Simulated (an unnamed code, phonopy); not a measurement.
# Grüneisen parameters and expansion of TaC (Fm-3m), part 2 of 2

Aim: how the vibrations of TaC shift with volume, and the expansion that follows.

unnamed code; DFT PBEsol, scalar-relativistic, plane waves, PAW.

So far. Step 11 (Phonons, V/V0 1.03): No mode is imaginary beyond numerical noise at the solved wavevectors. The highest zone-centre mode (no LO–TO term) moved by -5.7 % for a volume change of +3.0 %. Step 12 (Single point at a scaled cell, V/V0 0.97): The run ends at a pressure of 11.19 GPa.

The database entry behind the starting cell differs from later determinations by our own check (0.1 to 0.3 % short, probably kX units), so it need not match the best structure at ambient conditions.

## (13) Lattice dynamics at this volume, V/V0 0.97

File input.yaml:

```yaml
crystal:
  lattice:
    - [0.0, 2.1973775586, 2.1973775586]
    - [2.1973775586, 0.0, 2.1973775586]
    - [2.1973775586, 2.1973775586, 0.0]
  atoms:
    - { symbol: Ta, position: [0.0, 0.0, 0.0] }
    - { symbol: C, position: [0.5, 0.5, 0.5] }
kpoints:
  mp_grid: { grid: [16, 16, 16] }
hamiltonian:
  xc: pbesol
scf:
  occupations: { method: methfessel_paxton, width: 0.15 }
output:
  eigenvalues: true
phonons:
  method: dfpt
  qmesh: [4, 4, 4]
  temperatures: { t_max: 1000, t_step: 50 }
  qpath:
    path:
      - [[0.0, 0.0, 0.0], [0.5, 0.0, 0.5], [0.625, 0.25, 0.625]]
      - [[0.375, 0.375, 0.75], [0.0, 0.0, 0.0], [0.5, 0.5, 0.5], [0.5, 0.25, 0.75], [0.5, 0.0, 0.5]]
    npoints: 10
```

Launch:

```console
> dft run input.yaml --threads 4 --pin off --max-ram 8192MiB --backend cpu --events-out ev --progress --plain --runs-dir out
```

Wall time 3.9 min (4 threads of Arm Neoverse V1, shared host); peak memory 3.1 GiB; 15 min of CPU time.

No mode is imaginary beyond numerical noise at the solved wavevectors. The highest zone-centre mode (no LO–TO term) moved by +5.9 % for a volume change of -3.0 %.

## (14) A cell at another volume, V/V0 1.05

The cell differs from the one that the last finished run ended in (a 3.108 → 3.191 Å, b 3.108 → 3.191 Å, c 3.108 → 3.191 Å).

input.yaml, the sections that differ from step 13:

```yaml
crystal:
  lattice:
    - [0.0, 2.256197982, 2.256197982]
    - [2.256197982, 0.0, 2.256197982]
    - [2.256197982, 2.256197982, 0.0]
  atoms:
    - { symbol: Ta, position: [0.0, 0.0, 0.0] }
    - { symbol: C, position: [0.5, 0.5, 0.5] }
output:
  forces: true
  stress: true
  eigenvalues: true
# kpoints, hamiltonian, scf: as in step 13
# phonons: removed
```

The job ended after 0.86 s (4 threads; peak memory 0.33 GiB; 2.6 s of CPU time).

The run ends at a pressure of -15.18 GPa.

## (15) Lattice dynamics at this volume, V/V0 1.05

input.yaml, the sections that differ from step 14:

```yaml
output:
  eigenvalues: true
phonons:
  method: dfpt
  qmesh: [4, 4, 4]
  temperatures: { t_max: 1000, t_step: 50 }
  qpath:
    path:
      - [[0.0, 0.0, 0.0], [0.5, 0.0, 0.5], [0.625, 0.25, 0.625]]
      - [[0.375, 0.375, 0.75], [0.0, 0.0, 0.0], [0.5, 0.5, 0.5], [0.5, 0.25, 0.75], [0.5, 0.0, 0.5]]
    npoints: 10
# crystal, kpoints, hamiltonian, scf: as in step 14
```

The job ended after 4.1 min (4 threads; peak memory 3.3 GiB; 16 min of CPU time).

No LO-TO term. Phonon branches along the path, in cm⁻¹:

| point | branch 1 | branch 2 | branch 3 | branch 4 | branch 5 | branch 6 |
| --- | --- | --- | --- | --- | --- | --- |
| Γ | 0 | 0 | 0 | 512 | 512 | 512 |
| halfway | 113 | 113 | 136 | 527 | 527 | 622 |
| X | 144 | 144 | 161 | 552 | 552 | 590 |
| halfway | 141 | 151 | 160 | 560 | 563 | 580 |
| U | 126 | 153 | 154 | 558 | 578 | 589 |
| jump to K | 126 | 153 | 154 | 558 | 578 | 589 |
| halfway | 89 | 125 | 142 | 529 | 571 | 622 |
| Γ | 0 | 0 | 0 | 512 | 512 | 512 |
| halfway | 97 | 97 | 156 | 553 | 553 | 602 |
| L | 78 | 78 | 133 | 590 | 590 | 651 |
| halfway | 104 | 123 | 150 | 573 | 579 | 618 |
| W | 122 | 155 | 155 | 558 | 558 | 596 |
| halfway | 137 | 154 | 158 | 559 | 572 | 575 |
| X | 144 | 144 | 161 | 552 | 552 | 590 |

No mode is imaginary beyond numerical noise at the solved wavevectors. The highest zone-centre mode (no LO–TO term) moved by -9.4 % for a volume change of +5.0 %.

## (16) How the modes move with volume

This step: DFT PBEsol, scalar-relativistic, plane waves, PAW (phonopy 4.10.0).

This step gave:

* share of modes with a negative Grüneisen parameter: 0

Mean Grüneisen, by row:

| T (K) | heat-capacity-weighted mean | root mean square |
| --- | --- | --- |
| 50 | 2.136 | 2.268 |
| 100 | 2.072 | 2.183 |
| 200 | 1.964 | 2.062 |
| 300 | 1.894 | 1.983 |
| 500 | 1.845 | 1.927 |
| 800 | 1.827 | 1.905 |

Table of mean mode Grueneisen parameter by wavenumber:

| wavenumber (cm⁻¹) | mean mode Grueneisen parameter |
| --- | --- |
| 12 | - |
| 35 | 0.866 |
| 81 | 1.37 |
| 105 | 2.82 |
| 151 | 1.82 |
| 174 | 1.75 |
| 198 | - |
| 244 | - |
| 267 | - |
| 290 | - |
| 337 | - |
| 360 | - |
| 407 | - |
| 430 | - |
| 453 | - |
| 500 | - |
| 523 | - |
| 546 | - |
| 593 | 1.72 |
| 616 | 1.6 |
| 662 | 1.43 |
| 686 | 1.39 |

Volume series, by row:

| V/V0 | V (Å³/atom) | pressure (GPa) | E - E0 (meV/atom) | gap (eV) | zero-point energy (meV/atom) | lowest on the path (cm⁻¹) | highest at Gamma without the LO-TO term (cm⁻¹) |
| --- | --- | --- | --- | --- | --- | --- | --- |
| 0.97 | 10.61 | 11.19 | 11.17 | 0 | 74.86 | 0 | 598.8 |
| 0.985 | 10.77 | 5.374 | 2.723 | 0 | 73.05 | 0 | 581.9 |
| 1 | 10.94 | 0 | 0 | 0 | 71.27 | 0 | 565.4 |
| 1.015 | 11.1 | -4.975 | 2.566 | 0 | 69.51 | 0 | 549 |
| 1.03 | 11.27 | -9.578 | 10.04 | 0 | 67.79 | 0 | 533 |
| 1.05 | 11.48 | -15.18 | 26.99 | 0 | 65.52 | 0 | 511.9 |

The optical frequency at Gamma without the LO-TO term, mode 4 by V/V0:

| V/V0 | optical frequency at Gamma without the LO-TO term, mode 4 (cm⁻¹) |
| --- | --- |
| 0.9700 | 599 |
| 0.9850 | 582 |
| 1.0000 | 565 |
| 1.0150 | 549 |
| 1.0300 | 533 |
| 1.0500 | 512 |

Grüneisen at points, by row:

| point | branch | frequency (cm⁻¹) | mode Grüneisen parameter |
| --- | --- | --- | --- |
| Γ | 4 | 565.4 | 1.94 |
| X | 1 | 153.5 | 1.25 |
| X | 3 | 177.3 | 1.78 |
| X | 4 | 601.3 | 1.7 |
| X | 6 | 637.2 | 1.55 |
| U | 1 | 140.8 | 2.08 |
| U | 2 | 167.9 | 1.55 |
| U | 4 | 604.4 | 1.6 |
| U | 5 | 624.5 | 1.55 |
| U | 6 | 635.8 | 1.52 |
| K | 1 | 140.8 | 2.08 |
| K | 2 | 167.9 | 1.55 |
| K | 4 | 604.4 | 1.6 |
| K | 5 | 624.5 | 1.55 |
| K | 6 | 635.8 | 1.52 |
| L | 1 | 98.6 | 4.04 |
| L | 3 | 152.2 | 2.59 |
| L | 4 | 637.6 | 1.53 |
| L | 6 | 697 | 1.35 |
| W | 1 | 140 | 2.61 |
| W | 2 | 167 | 1.46 |
| W | 4 | 605.9 | 1.63 |
| W | 6 | 640.9 | 1.44 |

## (17) Free-energy fit

Numbers from this step:

- volume expansion coefficient at 300 K: 16.02 1e-6/K
- isothermal bulk modulus at 300 K: 331.9 GPa
- C_P at 300 K: 18.48 J/mol-atom/K
- Grüneisen parameter at 300 K: 1.929

The energy (each curve on its own zero) by volume; values in meV/atom:

| volume (Å³/atom) | static | F at 0 K | F at 300 K | F at 1300 K |
| --- | --- | --- | --- | --- |
| 10.610 | 11.2 | 15.7 | 18.2 | 35.0 |
| 10.774 | 2.72 | 5.44 | 7.03 | 17.4 |
| 10.938 | 0 | 0.93 | 1.57 | 5.49 |
| 11.102 | 2.57 | 1.75 | 1.37 | -1.34 |
| 11.266 | 10.0 | 7.49 | 6.06 | -3.45 |
| 11.485 | 27.0 | 22.2 | 19.2 | 0.38 |

Phonopy-qha, vinet fit of F(V) at each temperature; no electronic free energy. Qha vinet, by row:

| T (K) | fitted volume (Å³/atom) | alpha_V (1e-6/K) | B_T (GPa) | C_P (J/mol-atom/K) | Grueneisen |
| --- | --- | --- | --- | --- | --- |
| 100 | 11 | 8.49 | 337.9 | 9.116 | 2.083 |
| 150 | 11 | 10.94 | 336.6 | 11.97 | 2.049 |
| 200 | 11.01 | 12.94 | 335.2 | 14.5 | 1.994 |
| 250 | 11.02 | 14.64 | 333.6 | 16.71 | 1.954 |
| 300 | 11.03 | 16.02 | 331.9 | 18.48 | 1.929 |
| 350 | 11.04 | 17.11 | 330.1 | 19.85 | 1.913 |
| 400 | 11.04 | 17.98 | 328.2 | 20.91 | 1.903 |
| 450 | 11.05 | 18.69 | 326.3 | 21.73 | 1.898 |
| 500 | 11.07 | 19.27 | 324.4 | 22.39 | 1.895 |
| 550 | 11.08 | 19.77 | 322.4 | 22.91 | 1.894 |
| 600 | 11.09 | 20.2 | 320.4 | 23.34 | 1.895 |
| 650 | 11.1 | 20.59 | 318.3 | 23.69 | 1.896 |
| 700 | 11.11 | 20.94 | 316.3 | 24 | 1.898 |
| 750 | 11.12 | 21.27 | 314.2 | 24.26 | 1.901 |
| 800 | 11.13 | 21.57 | 312.1 | 24.49 | 1.904 |
| 850 | 11.15 | 21.87 | 309.9 | 24.69 | 1.908 |
| 900 | 11.16 | 22.15 | 307.8 | 24.88 | 1.912 |
| 950 | 11.17 | 22.43 | 305.6 | 25.04 | 1.916 |
| 1000 | 11.18 | 22.7 | 303.4 | 25.2 | 1.921 |
| 1050 | 11.2 | 22.96 | 301.2 | 25.35 | 1.926 |
| 1100 | 11.21 | 23.23 | 299 | 25.48 | 1.931 |
| 1150 | 11.22 | 23.5 | 296.7 | 25.62 | 1.936 |
| 1200 | 11.24 | 23.77 | 294.4 | 25.74 | 1.941 |
| 1250 | 11.25 | 24.04 | 292.1 | 25.87 | 1.947 |

The volume expansion coefficient, phonopy-qha, Vinet by temperature:

| temperature (K) | volume expansion coefficient, phonopy-qha, Vinet (1e-6/K) |
| --- | --- |
| 75 | 6.57 |
| 125 | 9.83 |
| 150 | 10.9 |
| 200 | 12.9 |
| 250 | 14.6 |
| 275 | 15.4 |
| 325 | 16.6 |
| 375 | 17.6 |
| 400 | 18.0 |
| 450 | 18.7 |
| 500 | 19.3 |
| 525 | 19.5 |
| 575 | 20.0 |
| 625 | 20.4 |
| 650 | 20.6 |
| 700 | 20.9 |
| 725 | 21.1 |
| 775 | 21.4 |
| 825 | 21.7 |
| 850 | 21.9 |
| 900 | 22.1 |
| 950 | 22.4 |
| 975 | 22.6 |
| 1025 | 22.8 |
| 1075 | 23.1 |
| 1100 | 23.2 |
| 1150 | 23.5 |
| 1200 | 23.8 |
| 1225 | 23.9 |
| 1275 | 24.2 |

The fit gives a volume expansion of 16.0 × 10⁻⁶/K at 300 K.

## (18) Summary of results

```json
{
 "volume expansion coefficient at 300 K": "16.02 1e-6/K",
 "isothermal bulk modulus at 300 K": "331.9 GPa",
 "C_P at 300 K": "18.48 J/mol-atom/K",
 "Grüneisen parameter at 300 K": "1.929",
 "mean mode Grüneisen parameter at 300 K": "1.89"
}
```

Near room temperature TaC expands by 16.0 × 10⁻⁶/K in volume by PBEsol, with C_P = 18.5 J/(mol K) per mole of atoms and B_T = 332 GPa. C_P at room temperature is 74 % of the classical 3R an atom, so the stiffest modes are still partly frozen out. The fit leaves out the electrons' free energy, which adds to C_P and to the expansion of a metal at high temperature. The heat-capacity-weighted Grüneisen parameter goes from 2.14 at 50 K to 1.83 at 800 K. Weighting γ by the density of states and each mode's heat capacity at 300 K, modes below 230 cm⁻¹ give about 72 % of the sum of γC that drives the expansion, those up to 460 cm⁻¹ 0 % and the rest 28 %. Among the labelled points γ is largest for branch 1 at L (98.6 cm⁻¹, 4.0) and smallest for branch 1 at X (154 cm⁻¹, 1.2). The PAW files were made for PBE and are used here under another functional, for which the program regenerates the frozen cores.

[Logs are printed without paths, hosts, clocks, repeated set-up lines and the standing remarks that a program may print on its own settings, such as how far it seeks lower states.]

[Hosts, paths, dates, database ids (printed as entryN), source tags and the programs' standing remarks are cut or masked in the printed files.]

[A step with changed settings may run another functional than the one named; its input shows which.]

[Of the runs on displaced cells, only some may be shown.]
